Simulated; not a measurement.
## Magnetic state of BaMn2Bi2 from several starts

A self-consistent run ends on one state, which hangs on the start. Several orders of BaMn2Bi2 are therefore started and their energies compared.

Main program and level: unnamed code; PBEsol; plane-wave spin-polarised DFT, collinear, PAW, self-consistent single point; PAW set soft_1.

### Step 1. The starting structure

The structure is tetragonal, space group I4/mmm (No. 139). Conventional cell: a = 4.493 Å, b = 4.493 Å, c = 14.556 Å, α = 90.00°, β = 90.00°, γ = 90.00°. Nearest to Ba lie 8 Bi at 3.72 Å. Nearest to Mn lie 4 Bi at 2.82 Å. Nearest to Bi lie 4 Mn at 2.82 Å and 4 Ba at 3.72 Å. Farther neighbours are not listed.

Coordinates:

```cif
data_structure
_symmetry_space_group_name_H-M 'P 1'
_symmetry_Int_Tables_number 1
_cell_length_a 7.9413
_cell_length_b 7.9413
_cell_length_c 7.9413
_cell_angle_alpha 147.138
_cell_angle_beta 147.138
_cell_angle_gamma 47.160
_cell_volume 146.90
loop_
_atom_site_label
_atom_site_type_symbol
_atom_site_fract_x
_atom_site_fract_y
_atom_site_fract_z
_atom_site_occupancy
Ba1 Ba 0.00000 0.00000 0.00000 1
Mn2 Mn 0.25000 0.75000 0.50000 1
Mn3 Mn 0.75000 0.25000 0.50000 1
Bi4 Bi 0.36679 0.36679 0.00000 1
Bi5 Bi 0.63321 0.63321 0.00000 1
```

### Step 2. Start 1: ferro ++

The first start has every moment pointing the same way.

Input file input.yaml:

```yaml
crystal:
  lattice:
    - [-2.2462852742, 2.2462852742, 7.2781801451]
    - [2.2462852742, -2.2462852742, 7.2781801451]
    - [2.2462852742, 2.2462852742, -7.2781801451]
  atoms:
    - { symbol: Ba, position: [0.0, 0.0, 0.0] }
    - { symbol: Mn, position: [0.25, 0.75, 0.5], spin: 3.5 }
    - { symbol: Mn, position: [0.75, 0.25, 0.5], spin: 3.5 }
    - { symbol: Bi, position: [0.366788, 0.366788, 0.0] }
    - { symbol: Bi, position: [0.633212, 0.633212, 0.0] }
magnetization:
  spin_polarized: true
kpoints:
  mp_grid: { grid: [12, 12, 12] }
hamiltonian:
  xc: pbesol
  pseudopotentials: { kind: paw, paw: { folder: soft_1 }, xc_functional: pbe }
scf:
  occupations: { method: fermi_dirac, width: 0.1 }
  lower_state_search: "off"
checkpoint:
  write: ground.run
  compress: false
  write_wavefunctions: false
  write_every: 100000
```

Started as:

```
dft run input.yaml --threads 4 --pin off --max-ram 8192MiB --backend cpu --events-out ev --progress --plain --runs-dir out
```

Numbers of over 12 decimals in the logs are rounded to 6 here.

The log of the run:

```text
basis.fft_grid_basis auto: the FFT boxes are laid along the combinations [[1, 0, 1], [0, 1, 1], [0, 0, 1]] of the cell's own vectors, 4.493, 4.493 and 7.941 Å long. The dense box has 32×32×54 points. Along the cell's own vectors, as sized, it would have 54×54×54, 2.85 times as many. Of the 16 symmetry operations that the crystal satisfies within crystal.symmetry.tolerance (time reversal apart; of a slab, those that k [...]
Engine: dft, aarch64-unknown-linux-gnu
Pseudopotentials: kind: paw
Pseudopotential: Ba, paw, valence charge 10, recommended cutoff 420 eV (normal), soft_1/Ba.paw
Pseudopotential: Mn, paw, valence charge 15, recommended cutoff 420 eV (normal), soft_1/Mn.paw
Pseudopotential: Bi, paw, valence charge 15, recommended cutoff 420 eV (normal), soft_1/Bi.paw
Functional definition: PBEsol
  exchange = pbesol_x
  correlation = pbesol_c
Crystal: 5 atoms, lattice volume = 146.897 Å³
Basis set: ecut = 420 eV, 2873 PW (Γ), FFT grids on a1+a3, a2+a3, a3
Bands: 47, of which v1, the nominal top of the filled ones, is band 35 counted from 1 (34 counted from 0)
Symmetry: 16 space group operations
Space group: I4/mmm (ITA 139), of the structure as read, at distance tolerance 5.3e-5 Å
Magnetic group: BNS 139.531 (UNI 1191), of the structure as read, at distance tolerance 5.3e-5 Å
k-points: 163 of 1728
Non-local potential: Ba, projectors of the file, l = 0: 3, l = 1: 2, l = 2: 2, l = 3: 2
Non-local potential: Mn, projectors of the file, l = 0: 3, l = 1: 2, l = 2: 3, l = 3: 1
Non-local potential: Bi, projectors of the file, l = 0: 2, l = 1: 2, l = 2: 2, l = 3: 1
PAW form: soft (Blöchl's): semilocal exchange-correlation on the pseudo side does not see the compensation charge
PAW frozen core: Ba, regenerated for the run's functional, and the local potential with it (the file was generated under x = pbe(κ = 0.804, μ = 0.219515), c = pbe(β = 0.066725))
PAW frozen core: Mn, regenerated for the run's functional, and the local potential with it (the file was generated under x = pbe(κ = 0.804, μ = 0.219515), c = pbe(β = 0.066725))
PAW frozen core: Bi, regenerated for the run's functional, and the local potential with it (the file was generated under x = pbe(κ = 0.804, μ = 0.219515), c = pbe(β = 0.066725))
PAW one-centre angular grid: Ba, 194 points (default); XC on 64 Gauss nodes
PAW one-centre angular grid: Mn, 590 points (default); XC on 64 Gauss nodes
PAW one-centre angular grid: Bi, 590 points (default); XC on 64 Gauss nodes
Initial density: superposition of atomic densities (chi_scale 0.1, normalization cell, long waves kept (reshape's long-wave potential 0.02 eV rms))
Starting moments: Σ|m| = 7 μB on 2 of 5 sites
Initial wavefunctions: pseudopotential atomic-orbital guess
Functional: x = pbesol(κ = 0.804, μ = 0.123457), c = pbesol(β = 0.046)
SCF iter   1: F=—  HF=-38091.712100 eV  |F-HF|=—  |Δ(HF+E_count)|=         —  Δρ=5.58e-2 (↑4.92e-2 ↓5.58e-2)  dr2=2.15e1  dr2_m=5.62e-2  M=6.030 μB ∫|m|=6.660 μB  β_m=0.30  ethr=3.10e-3  ⟨swp⟩=11.3  Hψ=75488  notcnv=0  defer=23
preconditioner: auto → Kerker (q_TF=auto, 2.411 Å⁻¹)  [metal: Δε(μ)=0.005 eV  Ē_g=13.250 eV  σ=0.100 eV  W_gap=0.01  n_scr=32 (ndim 8)  ℏωp=22.1 eV  f_vac=0.000  D(μ)=6.13/eV (n_scr^D=50)]
spin=Collinear: Kerker preconditioning applied to the charge; magnetization (m = ρ↑ − ρ↓) channel mixes plain (no charge-response kernel on spin).
SCF iter   2: F=—  HF=-38090.095682 eV  |F-HF|=—  |Δ(HF+E_count)|=    1.62e0  Δρ=3.40e-2 (↑1.30e-2 ↓3.40e-2)  dr2=4.47e0  dr2_m=3.43e-1  M=7.700 μB ∫|m|=8.092 μB  β_m=0.30  ethr=3.10e-3  ⟨swp⟩=3.0  Hψ=35598  notcnv=1  defer=415
Mixer restart at iter 2: flushing history
spin-set hold released at iteration 2 (the charge has settled, or the pull on large starting moments outlasts its swing): the magnetisation degrees of freedom join the quasi-Newton model from the next iteration; the mixer history was flushed
SCF iter   3: F=—  HF=-38089.611350 eV  |F-HF|=—  |Δ(HF+E_count)|=   4.84e-1  Δρ=1.95e-2 (↑1.95e-2 ↓1.01e-2)  dr2=1.20e0  dr2_m=1.85e-1  M=7.480 μB ∫|m|=7.913 μB  β_m=0.33  ethr=3.10e-3  ⟨swp⟩=3.2  Hψ=26145  notcnv=0  defer=133
SCF iter   4: F=—  HF=-38089.465902 eV  |F-HF|=—  |Δ(HF+E_count)|=   1.45e-1  Δρ=1.38e-2 (↑1.20e-2 ↓1.38e-2)  dr2=6.33e-1  dr2_m=1.76e-1  M=7.775 μB ∫|m|=8.175 μB  β_m=0.29  ethr=1.71e-3  ⟨swp⟩=2.2  Hψ=18618  notcnv=0  defer=131
SCF iter   5: F=—  HF=-38089.394680 eV  |F-HF|=—  |Δ(HF+E_count)|=   7.12e-2  Δρ=9.65e-3 (↑6.37e-3 ↓9.65e-3)  dr2=2.84e-1  dr2_m=7.06e-2  M=8.022 μB ∫|m|=8.403 μB  β_m=0.62  ethr=9.05e-4  ⟨swp⟩=3.1  Hψ=21510  notcnv=0  defer=188
SCF iter   6: F=—  HF=-38089.363639 eV  |F-HF|=—  |Δ(HF+E_count)|=   3.10e-2  Δρ=1.44e-3 (↑1.43e-3 ↓1.44e-3)  dr2=4.05e-2  dr2_m=6.37e-5  M=8.266 μB ∫|m|=8.632 μB  β_m=0.62  ethr=4.06e-4  ⟨swp⟩=3.4  Hψ=26253  notcnv=0  defer=191
SCF iter   7: F=—  HF=-38089.360461 eV  |F-HF|=—  |Δ(HF+E_count)|=   3.18e-3  Δρ=6.64e-4 (↑6.64e-4 ↓5.77e-4)  dr2=4.10e-3  dr2_m=3.23e-4  M=8.212 μB ∫|m|=8.585 μB  β_m=0.81  ethr=5.79e-5  ⟨swp⟩=1.1  Hψ=16112  notcnv=0  defer=191
SCF iter   8: F=—  HF=-38089.360170 eV  |F-HF|=—  |Δ(HF+E_count)|=   2.91e-4  Δρ=1.90e-4 (↑1.90e-4 ↓1.48e-4)  dr2=1.98e-4  dr2_m=1.37e-5  M=8.173 μB ∫|m|=8.552 μB  β_m=0.90  ethr=5.86e-6  ⟨swp⟩=2.0  Hψ=16424  notcnv=0  defer=191
SCF iter   9: F=—  HF=-38089.360195 eV  |F-HF|=—  |Δ(HF+E_count)|=   2.47e-5  Δρ=1.75e-4 (↑1.36e-4 ↓1.75e-4)  dr2=1.52e-4  dr2_m=1.30e-6  M=8.175 μB ∫|m|=8.553 μB  β_m=0.95  ethr=2.84e-7  ⟨swp⟩=2.0  Hψ=20487  notcnv=0  defer=190
SCF iter  10: F=—  HF=-38089.360181 eV  |F-HF|=—  |Δ(HF+E_count)|=   1.37e-5  Δρ=4.59e-5 (↑4.59e-5 ↓4.02e-5)  dr2=1.35e-5  dr2_m=1.23e-7  M=8.172 μB ∫|m|=8.549 μB  β_m=0.97  ethr=2.18e-7  ⟨swp⟩=1.9  Hψ=17445  notcnv=0  defer=190
SCF iter  11: F=—  HF=-38089.360177 eV  |F-HF|=—  |Δ(HF+E_count)|=   3.77e-6  Δρ=2.36e-5 (↑1.09e-5 ↓2.36e-5)  dr2=2.81e-6  dr2_m=6.52e-8  M=8.172 μB ∫|m|=8.550 μB  β_m=0.99  ethr=1.92e-8  ⟨swp⟩=1.3  Hψ=15458  notcnv=0  defer=186
SCF iter  12: F=-38089.360177 eV  HF=-38089.360177 eV  |F-HF|=6.74e-9  |Δ(HF+E_count)|=   2.55e-7  Δρ=2.14e-6 (↑2.14e-6 ↓1.78e-6)  dr2=1.68e-8  dr2_m=3.18e-9  M=8.173 μB ∫|m|=8.550 μB  ethr=1.43e-10  ⟨swp⟩=2.0  Hψ=35711  notcnv=0
SCF 1 converged in 12 iterations: F = -38089.360177 eV  dr2 = 1.68e-8
  greatest PAW one-centre occupation: 1.000 electrons in one spin orbital (limit 2), on the Mn atom at site 2 (counted from 0), in its partial waves of l = 0
SCF converged after 12 iterations
Magnetization: 8.1726 μB (39.0863 up, 30.9137 down)
Absolute magnetization: 8.5667 μB (∫|ρ↑−ρ↓|, with the PAW one-centre terms)
Spin contamination: 0.2824 ħ² per cell (⟨S²⟩ above its minimum at these occupations)
Per-site moments (μB) at R_I (Å): [(0.045583, 1.535234), (3.865135, 1.162037), (3.865135, 1.162037), (-0.048145, 1.162037), (-0.048145, 1.162037)]
Free energy (F): -38089.360177 eV
Harris-Foulkes:  -38089.360177 eV  (|F-HF|=6.74e-9)
Internal energy: -38089.206794 eV  (E = F + TS)
E sigma→0 (E₀):  -38089.283486 eV
Entropy (-TS):   -0.153383 eV (-30.677 meV/atom)
Fermi energy:    10.194889 eV
--- Per-component energies (eV) ---
  E_band       = -857.001281
  E_kinetic    = 1299.190946
  E_local      = -9642.747549  (includes V_loc(G=0)·N_el)
  E_nonlocal   = 1849.524034
  E_hartree    = 3824.279408
  E_xc         = -706.424129
  E_vxc        = -658.750788  (∫ρ·V_xc dr)
  E_paw        = -28738.353597  (= ΣΔE_a)
  E_vpaw       = -1352.769870  (= ΣTr[D̂ρ^β])
  E_aug_tail   = 0.000614  (compensation charges beyond the density's cutoff)
  E_ewald      = -5975.346849
  E_core_change = 0.670327  (= ΣΔE_core)
  E_smearing   = -0.153383  (= −TS)
  E_closure    = 0.000000  (closes the sum)
  Σ components = -38089.360177   (vs F -38089.360177, Δ=0.00e0)
```

Wall time 33 s (4 threads of Arm Neoverse V2, shared host); peak memory 1.5 GiB; 2.1 min of CPU time.

Site moment by atom:

```tsv
atom	site moment (μB)
Ba1	0.05
Mn2	3.87
Mn3	3.87
Bi4	-0.05
Bi5	-0.05
```

The run ends ferromagnetic, with moments up to 3.87 μB.

### Step 3. Run 2 (antiferro +−)

Opposed moments come next; the k mesh has the same density, so that energies compare.

input.yaml, as its differences from that of step 2:

```diff
@@ -8,3 +8,3 @@
     - { symbol: Mn, position: [0.25, 0.75, 0.5], spin: 3.5 }
-    - { symbol: Mn, position: [0.75, 0.25, 0.5], spin: 3.5 }
+    - { symbol: Mn, position: [0.75, 0.25, 0.5], spin: -3.5 }
     - { symbol: Bi, position: [0.366788, 0.366788, 0.0] }
@@ -26 +26,6 @@
   write_every: 100000
+output:
+  write_density: true
+  write_potential: true
+  elf: true
+  volumetric_format: npy
```

The log of the run:

```text
[...]
Crystal: 5 atoms, lattice volume = 146.897 Å³
Basis set: ecut = 420 eV, 2873 PW (Γ), FFT grids on a1−a2, a2, a1+a3
Bands: 47, of which v1, the nominal top of the filled ones, is band 35 counted from 1 (34 counted from 0)
Symmetry: 8 space group operations
[...]
k-points: 163 of 1728 (time reversal used)
[...]
Starting moments: Σ|m| = 7 μB on 2 of 5 sites
Starting magnetic order: antiferromagnet; an inversion exchanges its spin sublattices: spin-degenerate at every k-point
[...]
SCF iter   1: F=—  HF=-38091.840805 eV  |F-HF|=—  |Δ(HF+E_count)|=         —  Δρ=5.02e-2 (↑5.02e-2 ↓5.02e-2)  dr2=1.96e1  dr2_m=2.23e-2  M=-0.000 μB ∫|m|=6.781 μB  β_m=0.30  ethr=3.10e-3  ⟨swp⟩=11.3  Hψ=76305  notcnv=0  defer=72
[...]
SCF iter  14: F=-38089.838408 eV  HF=-38089.838408 eV  |F-HF|=6.27e-9  |Δ(HF+E_count)|=   4.21e-9  Δρ=1.25e-6 (↑7.27e-7 ↓1.25e-6)  dr2=1.03e-8  dr2_m=1.76e-10  M=0.000 μB ∫|m|=8.544 μB  ethr=9.84e-11  ⟨swp⟩=1.0  Hψ=34539  notcnv=0
SCF 1 converged in 14 iterations: F = -38089.838408 eV  dr2 = 1.03e-8
[...]
SCF converged after 14 iterations
an eigenvalue changed by more than its tolerance at an iteration that met the thresholds in force, so the SCF went on 1 time: the last check found none over its tolerance
Magnetization: 0.0000 μB (35.0000 up, 35.0000 down)
Absolute magnetization: 8.5539 μB (∫|ρ↑−ρ↓|, with the PAW one-centre terms)
[...]
Per-site moments (μB) at R_I (Å): [(-6.606428354645583e-7, 1.535234), (3.887918, 1.162037), (-3.887910, 1.162037), (-1.3555515356633001e-6, 1.162037), (-1.3555515355424787e-6, 1.162037)]
Free energy (F): -38089.838408 eV
[...]
Internal energy: -38089.809240 eV  (E = F + TS)
E sigma→0 (E₀):  -38089.823824 eV
Entropy (-TS):   -0.029168 eV (-5.834 meV/atom)
Fermi energy:    10.248428 eV
[...]
--- Band table (eV; the first three rows and the last of 326) ---
  k-point 0 ↑: bands = [... 31 lower, 8.6286, 9.9265, 9.9265, 10.1732, 10.5618, 10.6878, 11.2817, 11.2976, ... 8 higher]
  k-point 1 ↑: bands = [... 31 lower, 8.5891, 9.5246, 9.6262, 10.1657, 10.7673, 10.7767, 11.2963, 11.4932, ... 8 higher]
  k-point 2 ↑: bands = [... 31 lower, 8.4358, 9.0294, 9.1714, 10.1424, 10.7986, 10.9649, 11.3145, 11.4725, ... 8 higher]
  k-point 162 ↓: bands = [... 31 lower, 8.7059, 8.7059, 9.9230, 9.9230, 10.3574, 10.4391, 11.2985, 11.4622, ... 8 higher]
```

Wall time 84 s (4 threads); peak memory 1.6 GiB.

Site moment by atom:

```tsv
atom	site moment (μB)
Ba1	0.00
Mn2	3.89
Mn3	-3.89
Bi4	0.00
Bi5	0.00
```

The run ends antiferromagnetic, with moments up to 3.89 μB, 95.6 meV an atom below the first run in free energy.

Spin density in the ac plane of the conventional cell at fractional y = 0.000, with atoms of Ba and Mn and Bi within 0.2 Å of it.

Ten even steps from '0' (-5.1 e/Å³) to '9' (5.1 e/Å³), each cell a mean:
```
44444444444444
44444555544444
44444444444444
44444444444444
44444444444444
44444310244444
44444421344444
44544444444554
44555444455544
44555555555544
44555555555544
44444444444444
44444444444444
44444444444444
44444444444444
44444555544444
44455555555444
44555689755554
45555578655554
44555555555554
44455555555544
44444444444444
44444444444444
44444444444444
```
Columns run along a (4.5 Å), rows up along c (14.6 Å), edges of the conventional cell, whose origin can differ from the input's. Atoms in or near the plane, at fractional coordinates: Ba at (0.00, 0.00), Mn at (0.50, 0.25), Mn at (0.50, 0.75), Bi at (0.00, 0.37), Bi at (0.00, 0.63).

Valence density in the ac plane of the conventional cell at fractional y = 0.000, with atoms of Ba and Mn and Bi within 0.2 Å of it. It is the smooth field of the valence electrons, not physical close to the nuclei.

Values in e/Å³, 24 rows by 14 columns, each cell a mean:
```
 1  1  1  1  0  0  0  0  0  0  0  1  1  1
 1  1  0  0  0  0  0  0  0  0  0  0  1  1
 0  0  0  0  0  0  0  0  0  0  0  0  0  0
 0  0  0  0  0  0  0  0  0  0  0  0  0  0
 0  0  0  0  0  0  1  1  1  0  0  0  0  0
 0  0  0  0  1  4 15 19  8  1  0  0  0  0
 0  0  0  0  0  3 10 13  6  1  0  0  0  0
 3  2  1  0  0  0  0  1  0  0  0  1  1  2
 8  5  2  1  0  0  0  0  0  0  0  1  4  7
 5  3  1  0  0  0  0  0  0  0  0  1  2  4
 1  0  0  0  0  0  0  0  0  0  0  0  0  1
 0  0  0  0  0  0  0  0  0  0  0  0  0  0
 0  0  0  0  0  0  0  0  0  0  0  0  0  0
 1  1  0  0  0  0  0  0  0  0  0  0  1  1
 6  4  2  1  0  0  0  0  0  0  0  1  3  5
 7  5  2  1  0  0  0  0  0  0  0  1  3  6
 2  1  1  0  0  1  1  1  1  0  0  0  1  1
 0  0  0  0  1  4 15 19  8  1  0  0  0  0
 0  0  0  0  0  3 10 13  6  1  0  0  0  0
 0  0  0  0  0  0  0  1  0  0  0  0  0  0
 0  0  0  0  0  0  0  0  0  0  0  0  0  0
 0  0  0  0  0  0  0  0  0  0  0  0  0  0
 1  1  1  0  0  0  0  0  0  0  0  0  1  1
 1  1  1  1  0  0  0  0  0  0  0  1  1  1
```
Columns run along a (4.5 Å), rows up along c (14.6 Å), edges of the conventional cell, whose origin can differ from the input's. Atoms in or near the plane, at fractional coordinates: Ba at (0.00, 0.00), Mn at (0.50, 0.25), Mn at (0.50, 0.75), Bi at (0.00, 0.37), Bi at (0.00, 0.63).

ELF in the ac plane of the conventional cell at fractional y = 0.000, with atoms of Ba and Mn and Bi within 0.2 Å of it. It is the smooth field of the valence electrons, not physical close to the nuclei.

Ten even steps from '0' (0.03) to '9' (0.85), each cell a mean:
```
36983000016984
98630001001578
11000112110001
00011111111100
11111223211111
33212578631233
44432466522344
23443222234443
11345422355421
23455421355532
55554210135555
33221000012233
44332100012344
45565311245554
12455422355431
11345322345421
34443223224443
44422478631344
22211466531222
01111122111110
00011122211000
33100111100023
99841000002699
14993000016982
```
Columns run along a (4.5 Å), rows up along c (14.6 Å), edges of the conventional cell, whose origin can differ from the input's. Atoms in or near the plane, at fractional coordinates: Ba at (0.00, 0.00), Mn at (0.50, 0.25), Mn at (0.50, 0.75), Bi at (0.00, 0.37), Bi at (0.00, 0.63).

(Continued in part 2 of 2.)

[Logs and program files are shortened in this print: banners, set-up blocks, solver, clock and traceback lines can be left out without a mark of their own.]

[Logs are printed without paths, hosts, clocks, repeated set-up lines and the standing remarks that a program may print on its own settings, such as how far it seeks lower states.]

[Hosts, paths, dates, database ids (printed as entryN), source tags and the programs' standing remarks are cut or masked in the printed files.]

[Where a cell is said to come from a database of computed structures, the database is the Materials Project.]
